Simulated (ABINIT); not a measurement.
**Ca2Pb (Fm-3m): a self-consistent loop beyond G0W0, cycle by cycle**

Wanted: G0W0 and self-consistent gaps of Ca2Pb (Fm-3m), with the cost of the cycles.

Calculated with ABINIT 10.8.3; LDA and many-body steps on it, plane waves.

## (1) Set-up

Symmetry: Fm-3m, No. 225, cubic system. Conventional cell: a = 7.603 Å, b = 7.603 Å, c = 7.603 Å, α = 90.00°, β = 90.00°, γ = 90.00°. Nearest to Ca lie 4 Pb at 3.29 Å. Nearest to Pb lie 8 Ca at 3.29 Å. Farther neighbours are not listed.

The cell and positions are those that the Materials Project relaxed with its own functionals (PBE, PBE+U or r2SCAN), kept fixed. Spin-orbit coupling is left out unless a step names it.

## (2) Empty states on the mesh, 2×2×2 mesh, 97 bands

This step: ABINIT 10.8.3; DFT, LDA, plane waves, norm-conserving pseudopotentials.

The sums over transitions need many empty states on a uniform mesh; this step solves for them.

run.abi reads:

```
acell 3*1.0 Angstrom
rprim 
  0.000000000000 3.801573480000 3.801573480000
  3.801573480000 0.000000000000 3.801573480000
  3.801573480000 3.801573480000 0.000000000000
ntypat 2
znucl 20 82
natom 3
typat 1 1 2
xred 
  0.750000000000 0.750000000000 0.750000000000
  0.250000000000 0.250000000000 0.250000000000
  0.000000000000 0.000000000000 0.000000000000
pp_dirpath "pseudos"
pseudos "Ca.upf, Pb.upf"
ecut 30
ngkpt 2 2 2
nshiftk 1
shiftk 0 0 0
kptopt 1
chksymbreak 0
iscf -2
irdden 1
istwfk *1
nband 97
nbdbuf 8
tolwfr 1e-09
nstep 60
prtvol 0
indata_prefix "in"
outdata_prefix "out"
tmpdata_prefix "tmp"
```

On the command line:

```bash
OMP_NUM_THREADS=1 mpirun -n 4 abinit run.abi > log
```

Numbers of over 12 decimals in the logs are rounded to 6 here.

The log of the run:

```text
.Version 10.8.3 of ABINIT. v10.8.2 released Aug 2026.

 Symmetries : space group Fm -3 m (#225); Bravais cF (face-center cubic)
[... echo of the input left out ...]
== DATASET  1 ==================================================================
-   mpi_nproc: 4, omp_nthreads: 1 (-1 if OMP is not activated)
-    --> not optimal distribution: autoparal keyword recommended in input file <--

--- !DatasetInfo
iteration_state: {dtset: 1, }
dimensions: {natom: 3, nkpt: 3, mband: 97, nsppol: 1, nspinor: 1, nspden: 1, mpw: 5817, }
cutoff_energies: {ecut:  30.0, pawecutdg:  -1.0, }
[...]
1.29186    1.35379    1.42684    1.42684    1.42684    1.47258    1.47258    1.47258
   1.55188    1.55188    1.57461    1.57461    1.57461    1.59073    1.65822    1.65823
   1.65831
 prteigrs : prtvol=0 or 1, do not print more k-points.

== END DATASET(S) ==============================================================
================================================================================

 -outvars: echo values of variables after computation  --------
            nband          97
             nkpt           3
          spgroup         225
 [... the other variables as echoed above ...]

 Calculation completed.
```

Wall time 37 s (4 MPI ranks of Arm Neoverse N1, shared host); peak memory 0.32 GiB; 2.5 min of CPU time.

This step gave:

```
gap                                                           : 0.6721 eV
k of the valence top                                          : 0.5, 0, 0
k of the conduction bottom                                    : 0.5, 0.5, 0
least direct gap                                              : 0.7222 eV
k points computed                                             : 3
lowest point of the top converged band, above the valence top : 36.33 eV
```

On this mesh the gap is 0.672 eV.

The density comes from a self-consistent run that is not shown.

## (3) Screening, 2×2×2 mesh, 89 bands, screening to 106.1 eV

The RPA dielectric matrix is built and inverted for each q.

This step: RPA screening on LDA, plane waves, norm-conserving pseudopotentials.

Changes to run.abi since step 2:

```diff
@@ -21,10 +21,11 @@
 chksymbreak 0
-iscf -2
-irdden 1
 istwfk *1
-nband 97
-nbdbuf 8
-tolwfr 1e-09
-nstep 60
-prtvol 0
+occopt 1
+irdwfk 1
+optdriver 3
+nband 89
+ecuteps 3.9
+inclvkb 2
+awtr 1
+symchi 1
 indata_prefix "in"
```

The log of the run:

```text
.Version 10.8.3 of ABINIT. v10.8.2 released Aug 2026.

 Symmetries : space group Fm -3 m (#225); Bravais cF (face-center cubic)
[... echo of the input left out ...]
== DATASET  1 ==================================================================
-   mpi_nproc: 4, omp_nthreads: 1 (-1 if OMP is not activated)

--- !DatasetInfo
iteration_state: {dtset: 1, }
dimensions: {natom: 3, nkpt: 3, mband: 89, nsppol: 1, nspinor: 1, nspden: 1, mpw: 5817, }
cutoff_energies: {ecut:  30.0, pawecutdg:  -1.0, }
electrons: {nelect:   3.40000000E+01, charge:   0.00000000E+00, occopt:   1.00000000E+00, tsmear:   1.00000000E-02, }

 SCREENING: Calculation of the susceptibility and dielectric matrices

 Based on a program developped by R.W. Godby, V. Olevano, G. Onida, and L. Reining.
 Incorporated in ABINIT by V. Olevano, G.-M. Rignanese, and M. Torrent.
.Using double precision arithmetic ; gwpc =  8

[... cell and pseudopotentials left out ...]
--------------------------------------------------------------------------------

 ==== K-mesh for the wavefunctions ====
 Number of points in the irreducible wedge :     3
[... list of points left out ...]
 Together with 48 symmetry operations and time-reversal symmetry
 yields     8 points in the full Brillouin Zone.

 ==== Q-mesh for the screening function ====
 Number of points in the irreducible wedge :     3
[... list of points left out ...]
 Together with 48 symmetry operations and time-reversal symmetry
 yields     8 points in the full Brillouin Zone.

 setmesh: FFT mesh size selected  =    36x   36x   36
          total number of points  =        46656

 vcoul_init : cutoff-mode = AUXILIARY_FUNCTION
 q-points for optical limit:   1
     1)      0.000010    0.000020    0.000030

- screening: taking advantage of time-reversal symmetry
- Maximum band index for partially occupied states nbvw = 17
- Remaining bands to be divided among processors   nbcw = 72
- Number of bands treated by each node ~18

 Number of electrons calculated from density =   34.0000; Expected =   34.0000
 average of density, n =  0.045852
 r_s =    1.7332
 omega_plasma =   20.6555 [eV]

 calculating chi0 at frequencies [eV] :
  1    0.000000E+00    0.000000E+00
  2    0.000000E+00    2.065555E+01

--------------------------------------------------------------------------------
  q-point number  1        q = ( 0.000000, 0.000000, 0.000000) [r.l.u.]
--------------------------------------------------------------------------------
[... chi0 elements left out ...]
 For q-point:  0.000010 0.000020 0.000030
  dielectric constant =  59.6247
  dielectric constant without local fields =  77.6069

  Average fulfillment of the sum rule on Im[epsilon] for q-point    1 :     57.33  [%]
[... wings left out ...]
  q-point number  2        q = ( 0.500000, 0.000000, 0.000000) [r.l.u.]
--------------------------------------------------------------------------------
[... chi0 elements left out ...]
  Average fulfillment of the sum rule on Im[epsilon] for q-point    2 :     65.74  [%]

 [... 1 further q-points ...]
```

Run time: 14 s. Hardware: 4 MPI ranks; peak memory 0.77 GiB.

This step gave:

- ε∞ with local fields, on this mesh, along the program's q direction: 59.62
- the same without local fields: 77.61
- plasma frequency: 20.66 eV
- plane waves in the screening matrix: 283

Local fields lower ε∞ by 23 %. On a Γ-centred mesh this coarse the value itself is usually too large, while a short band sum pulls it down.

## (4) G0W0

The self-energy is evaluated for the states that the input lists, and the levels follow from it, in one-shot runs by the linearised quasiparticle equation.

This step: G0W0 on LDA, plane waves, norm-conserving pseudopotentials.

Changes to run.abi since step 3:

```diff
@@ -24,8 +24,19 @@
 irdwfk 1
-optdriver 3
+optdriver 4
 nband 89
+gwcalctyp 0
+ecutsigx 30
+symsigma 1
+nkptgw 3
+kptgw 
+  0.5000000000 0.0000000000 0.0000000000
+  0.5000000000 0.5000000000 0.0000000000
+  0.0000000000 0.0000000000 0.0000000000
+bdgw 
+  16 20
+  16 19
+  15 20
 ecuteps 3.9
-inclvkb 2
-awtr 1
-symchi 1
+irdscr 1
+ppmodel 1
 indata_prefix "in"
```

The log of the run:

```text
.Version 10.8.3 of ABINIT. v10.8.2 released Aug 2026.

 Symmetries : space group Fm -3 m (#225); Bravais cF (face-center cubic)
[... echo of the input left out ...]
== DATASET  1 ==================================================================
-   mpi_nproc: 4, omp_nthreads: 1 (-1 if OMP is not activated)

--- !DatasetInfo
iteration_state: {dtset: 1, }
dimensions: {natom: 3, nkpt: 3, mband: 89, nsppol: 1, nspinor: 1, nspden: 1, mpw: 5817, }
cutoff_energies: {ecut:  30.0, pawecutdg:  -1.0, }
electrons: {nelect:   3.40000000E+01, charge:   0.00000000E+00, occopt:   1.00000000E+00, tsmear:   1.00000000E-02, }

 SIGMA: Calculation of the GW corrections

 Based on a program developped by R.W. Godby, V. Olevano, G. Onida, and L. Reining.
 Incorporated in ABINIT by V. Olevano, G.-M. Rignanese, and M. Torrent.
.Using double precision arithmetic ; gwpc =  8

[... cell and pseudopotentials left out ...]
--------------------------------------------------------------------------------

 ==== K-mesh for the wavefunctions ====
 Number of points in the irreducible wedge :     3
[... list of points left out ...]
 Together with 48 symmetry operations and time-reversal symmetry
 yields     8 points in the full Brillouin Zone.

 ==== Q-mesh for screening function ====
 Number of points in the irreducible wedge :     3
[... list of points left out ...]
 Together with 48 symmetry operations and time-reversal symmetry
 yields     8 points in the full Brillouin Zone.

 vcoul_init : cutoff-mode = AUXILIARY_FUNCTION
 q-points for optical limit:   1
     1)      0.000010    0.000020    0.000030
 setmesh: FFT mesh size selected  =    50x   50x   50
          total number of points  =       125000

 Number of electrons calculated from density =   34.0000; Expected =   34.0000
 average of density, n =  0.045852
 r_s =    1.7332
 omega_plasma =   20.6555 [eV]

 === KS Band Gaps ===
  >>>> For spin  1
   Minimum direct gap =   0.7222 [eV], located at k-point      :   0.5000  0.5000  0.0000
   Fundamental gap    =   0.6721 [eV], Top of valence bands at :   0.5000  0.0000  0.0000
                                       Bottom of conduction at :   0.5000  0.5000  0.0000
 SIGMA fundamental parameters:
 PLASMON POLE MODEL  1
 number of plane-waves for SigmaX                 5817
 number of plane-waves for SigmaC and W            283
 number of plane-waves for wavefunctions          5817
 number of bands                                    89
 number of independent spin polarizations            1
 number of spinorial components                      1
 number of k-points in IBZ                           3
 number of q-points in IBZ                           3
 number of symmetry operations                      48
 number of k-points in BZ                            8
 number of q-points in BZ                            8
 number of frequencies for dSigma/dE                 9
 frequency step for dSigma/dE [eV]                0.25
 number of omega for Sigma on real axis              0
 max omega for Sigma on real axis  [eV]           0.00
 zcut for avoiding poles [eV]                     0.10

 EPSILON^-1 parameters (SCR file):
 dimension of the eps^-1 matrix on file            283
 dimension of the eps^-1 matrix used               283
 number of plane-waves for wavefunctions          5817
 number of bands                                    89
 number of q-points in IBZ                           3
 number of frequencies                               2
 number of real frequencies                          1
 number of imag frequencies                          1

 matrix elements of self-energy operator (all in [eV])

 Perturbative Calculation

--- !SelfEnergy_ee
iteration_state: {dtset: 1, }
kpoint     : [   0.500,    0.000,    0.000, ]
spin       : 1
KS_gap     :    2.080
QP_gap     :    2.736
Delta_QP_KS:    0.656
data: !SigmaeeData |
     Band     E0 <VxcDFT>   SigX SigC(E0)      Z dSigC/dE  Sig(E)    E-E0       E
       16   3.272 -10.570 -11.729   1.164   0.780  -0.281 -10.566   0.004   3.276
       17   3.272 -10.570 -11.729   1.164   0.780  -0.281 -10.566   0.004   3.276
       18   5.351  -9.165  -4.494  -3.823   0.778  -0.285  -8.505   0.660   6.012
       19   5.525 -10.666  -5.051  -4.218   0.762  -0.312  -9.601   1.065   6.590
       20   5.525 -10.666  -5.051  -4.218   0.762  -0.312  -9.601   1.065   6.590

--- !SelfEnergy_ee
iteration_state: {dtset: 1, }
kpoint     : [   0.500,    0.500,    0.000, ]
spin       : 1
KS_gap     :    0.722
QP_gap     :    1.500
Delta_QP_KS:    0.778
data: !SigmaeeData |
     Band     E0 <VxcDFT>   SigX SigC(E0)      Z dSigC/dE  Sig(E)    E-E0       E
       16   3.222  -9.967 -11.595   1.328   0.783  -0.277 -10.202  -0.236   2.986
[...]
--- !SelfEnergy_ee
iteration_state: {dtset: 1, }
kpoint     : [   0.000,    0.000,    0.000, ]
spin       : 1
KS_gap     :    1.100
QP_gap     :    1.469
Delta_QP_KS:    0.369
data: !SigmaeeData |
     Band     E0 <VxcDFT>   SigX SigC(E0)      Z dSigC/dE  Sig(E)    E-E0       E
[...]
18   4.156  -8.714  -4.718  -3.387   0.792  -0.262  -8.232   0.482   4.638
       19   5.088 -11.732  -5.682  -4.302   0.758  -0.320 -10.408   1.325   6.413
       20   5.088 -11.732  -5.682  -4.302   0.758  -0.320 -10.408   1.325   6.413

 New Fermi energy :        1.426260E-01 Ha ,    3.881052E+00 eV

 === QP Band Gaps ===
  >>>> For spin  1
   Minimum direct gap =   1.4692 [eV], located at k-point      :   0.0000  0.0000  0.0000
   Fundamental gap    =   1.2101 [eV], Top of valence bands at :   0.5000  0.0000  0.0000
                                       Bottom of conduction at :   0.5000  0.5000  0.0000

== END DATASET(S) ==============================================================
================================================================================

 -outvars: echo values of variables after computation  --------
           etotal      0.0000000000E+00
            nband          89
             nkpt           3
          spgroup         225
 [... the other variables as echoed above ...]

 Calculation completed.
```

It took 15 s on 4 MPI ranks; peak memory 0.85 GiB.

Numbers from this step:

```
G0W0 gap on the points computed              : 1.21 eV
starting gap on the mesh                     : 0.6721 eV
k of the valence top                         : 0.5, 0, 0
k of the conduction bottom                   : 0.5, 0.5, 0
Z at the valence top                         : 0.78
Z at the conduction bottom                   : 0.786
least direct G0W0 gap on the computed points : 1.469 eV
```

The gap on the mesh goes from 0.67 eV to 1.21 eV, a correction of +0.54 eV.

## (5) evGW0, cycle 1

This step: evGW0 on LDA, plane waves, norm-conserving pseudopotentials.

Changes to run.abi since step 4:

```diff
@@ -26,3 +26,3 @@
 nband 89
-gwcalctyp 0
+gwcalctyp 10
 ecutsigx 30
@@ -31,9 +31,9 @@
 kptgw 
+  0.0000000000 0.0000000000 0.0000000000
   0.5000000000 0.0000000000 0.0000000000
   0.5000000000 0.5000000000 0.0000000000
-  0.0000000000 0.0000000000 0.0000000000
 bdgw 
-  16 20
-  16 19
-  15 20
+  14 26
+  14 26
+  14 26
 ecuteps 3.9
```

The log of the run:

```text
.Version 10.8.3 of ABINIT. v10.8.2 released Aug 2026.

 Symmetries : space group Fm -3 m (#225); Bravais cF (face-center cubic)
[... echo of the input left out ...]
== DATASET  1 ==================================================================
-   mpi_nproc: 4, omp_nthreads: 1 (-1 if OMP is not activated)

--- !DatasetInfo
iteration_state: {dtset: 1, }
dimensions: {natom: 3, nkpt: 3, mband: 89, nsppol: 1, nspinor: 1, nspden: 1, mpw: 5817, }
cutoff_energies: {ecut:  30.0, pawecutdg:  -1.0, }
electrons: {nelect:   3.40000000E+01, charge:   0.00000000E+00, occopt:   1.00000000E+00, tsmear:   1.00000000E-02, }

 SIGMA: Calculation of the GW corrections

 Based on a program developped by R.W. Godby, V. Olevano, G. Onida, and L. Reining.
 Incorporated in ABINIT by V. Olevano, G.-M. Rignanese, and M. Torrent.
.Using double precision arithmetic ; gwpc =  8

[... cell and pseudopotentials left out ...]
--------------------------------------------------------------------------------

 ==== K-mesh for the wavefunctions ====
 Number of points in the irreducible wedge :     3
[... list of points left out ...]
 Together with 48 symmetry operations and time-reversal symmetry
 yields     8 points in the full Brillouin Zone.

 ==== Q-mesh for screening function ====
 Number of points in the irreducible wedge :     3
[... list of points left out ...]
 Together with 48 symmetry operations and time-reversal symmetry
 yields     8 points in the full Brillouin Zone.

 vcoul_init : cutoff-mode = AUXILIARY_FUNCTION
 q-points for optical limit:   1
     1)      0.000010    0.000020    0.000030
 setmesh: FFT mesh size selected  =    50x   50x   50
          total number of points  =       125000

 Number of electrons calculated from density =   34.0000; Expected =   34.0000
[...]
--- !SelfEnergy_ee
iteration_state: {dtset: 1, }
kpoint     : [   0.500,    0.000,    0.000, ]
spin       : 1
KS_gap     :    2.080
QP_gap     :    2.736
Delta_QP_KS:    0.656
data: !SigmaeeData |
     Band     E_DFT   <VxcDFT>   E(N-1)  <Hhartree>   SigX  SigC[E(N-1)]    Z     dSigC/dE  Sig[E(N)]  DeltaE  E(N)_pert E(N)_diago
[...]
--- !SelfEnergy_ee
iteration_state: {dtset: 1, }
kpoint     : [   0.500,    0.500,    0.000, ]
spin       : 1
KS_gap     :    0.722
QP_gap     :    1.500
Delta_QP_KS:    0.778
data: !SigmaeeData |
     Band     E_DFT   <VxcDFT>   E(N-1)  <Hhartree>   SigX  SigC[E(N-1)]    Z     dSigC/dE  Sig[E(N)]  DeltaE  E(N)_pert E(N)_diago
[...]
25     7.855   -15.694     7.855    23.548    -7.857    -5.166     0.716    -0.398   -13.783     1.911     9.765    10.525
       26     8.388   -15.779     8.388    24.168    -7.852    -5.331     0.676    -0.480   -14.025     1.754    10.143    10.985

 New Fermi energy :        1.453565E-01 Ha ,    3.955351E+00 eV

 === QP Band Gaps ===
  >>>> For spin  1
   Minimum direct gap =   1.5634 [eV], located at k-point      :   0.0000  0.0000  0.0000
   Fundamental gap    =   1.3564 [eV], Top of valence bands at :   0.5000  0.0000  0.0000
                                       Bottom of conduction at :   0.5000  0.5000  0.0000

 writing QP data on file : out_QPS

 Convergence of QP corrections
 >>>>> For spin  1 <<<<<
.  kptgw no:  1; Maximum DeltaE = (   0.000   0.000) for band index:  8
.  kptgw no:  2; Maximum DeltaE = (   0.800  -0.001) for band index: 13
.  kptgw no:  3; Maximum DeltaE = (   1.628  -0.000) for band index: 12

== END DATASET(S) ==============================================================
================================================================================

 -outvars: echo values of variables after computation  --------
           etotal      0.0000000000E+00
            nband          89
             nkpt           3
          spgroup         225
 [... the other variables as echoed above ...]

 Calculation completed.
```

Run time: 32 s. Hardware: 4 MPI ranks; peak memory 1.1 GiB.

This step gave:

```yaml
quasiparticle_gap_on_the_points_computed: 1.357 eV
gap_of_the_density_functional_on_the_mesh: 0.6721 eV
k_of_the_valence_top: 0.5, 0, 0
k_of_the_conduction_bottom: 0.5, 0.5, 0
z_at_the_valence_top: 0.78
z_at_the_conduction_bottom: 0.786
least_direct_quasiparticle_gap_on_the_computed_points: 1.564 eV
```

Against G0W0 in ABINIT (2×2×2 mesh, 89 bands, screening to 106.1 eV, Godby-Needs plasmon pole), the gap moves by +0.147 eV. This first cycle still uses the starting levels; it takes the full correction, at all points of the mesh, and its linearised value is 1.210 eV.

## (6) evGW0, cycle 2

The corrected levels of the last cycle go back in.

Changes to run.abi since step 5:

```diff
@@ -41,2 +41,3 @@
 ppmodel 1
+irdqps 1
 indata_prefix "in"
```

The log of the run:

```text
.Version 10.8.3 of ABINIT. v10.8.2 released Aug 2026.

 Symmetries : space group Fm -3 m (#225); Bravais cF (face-center cubic)
[... echo of the input left out ...]
== DATASET  1 ==================================================================
-   mpi_nproc: 4, omp_nthreads: 1 (-1 if OMP is not activated)

--- !DatasetInfo
iteration_state: {dtset: 1, }
dimensions: {natom: 3, nkpt: 3, mband: 89, nsppol: 1, nspinor: 1, nspden: 1, mpw: 5817, }
cutoff_energies: {ecut:  30.0, pawecutdg:  -1.0, }
[...]
Convergence of QP corrections
 >>>>> For spin  1 <<<<<
.  kptgw no:  1; Maximum DeltaE = (   0.000   0.000) for band index: 11
.  kptgw no:  2; Maximum DeltaE = (  -0.212   0.001) for band index: 13
.  kptgw no:  3; Maximum DeltaE = (  -0.253   0.015) for band index: 13

== END DATASET(S) ==============================================================
================================================================================

 -outvars: echo values of variables after computation  --------
           etotal      0.0000000000E+00
            nband          89
             nkpt           3
          spgroup         225
 [... the other variables as echoed above ...]

 Calculation completed.
```

Run time: 32 s. Hardware: 4 MPI ranks; peak memory 1.1 GiB; 2.1 min of CPU time.

Numbers from this step:

```yaml
quasiparticle_gap_on_the_points_computed: 1.296 eV
gap_of_the_density_functional_on_the_mesh: 0.6721 eV
k_of_the_valence_top: 0.5, 0, 0
k_of_the_conduction_bottom: 0.5, 0.5, 0
least_direct_quasiparticle_gap_on_the_computed_points: 1.476 eV
```

Against the cycle before, the gap moves by −0.061 eV.

(Continued in part 2 of 2.)

[Paths, hosts, dates, memory and timing lines, banners, echoed tables and standing remarks are left out of the program output.]

[Logs are printed without paths, hosts, clocks, repeated set-up lines and the standing remarks that a program may print on its own settings, such as how far it seeks lower states.]

[Runs of the session that timed out or met a known fault of the program may be left out.]

[Hosts, paths, dates, database ids (printed as entryN), source tags and the programs' standing remarks are cut or masked in the printed files.]

[G0W0 gaps are taken among the corrected bands and points alone; a level outside them can change the order at an edge.]

[Where the unnamed code stands beside ABINIT at settings called matched, ABINIT's density can come from a denser mesh and the files from another edition; pairs whose starting gaps differed by over 0.03 eV were left out, so agreement reads better than it is.]
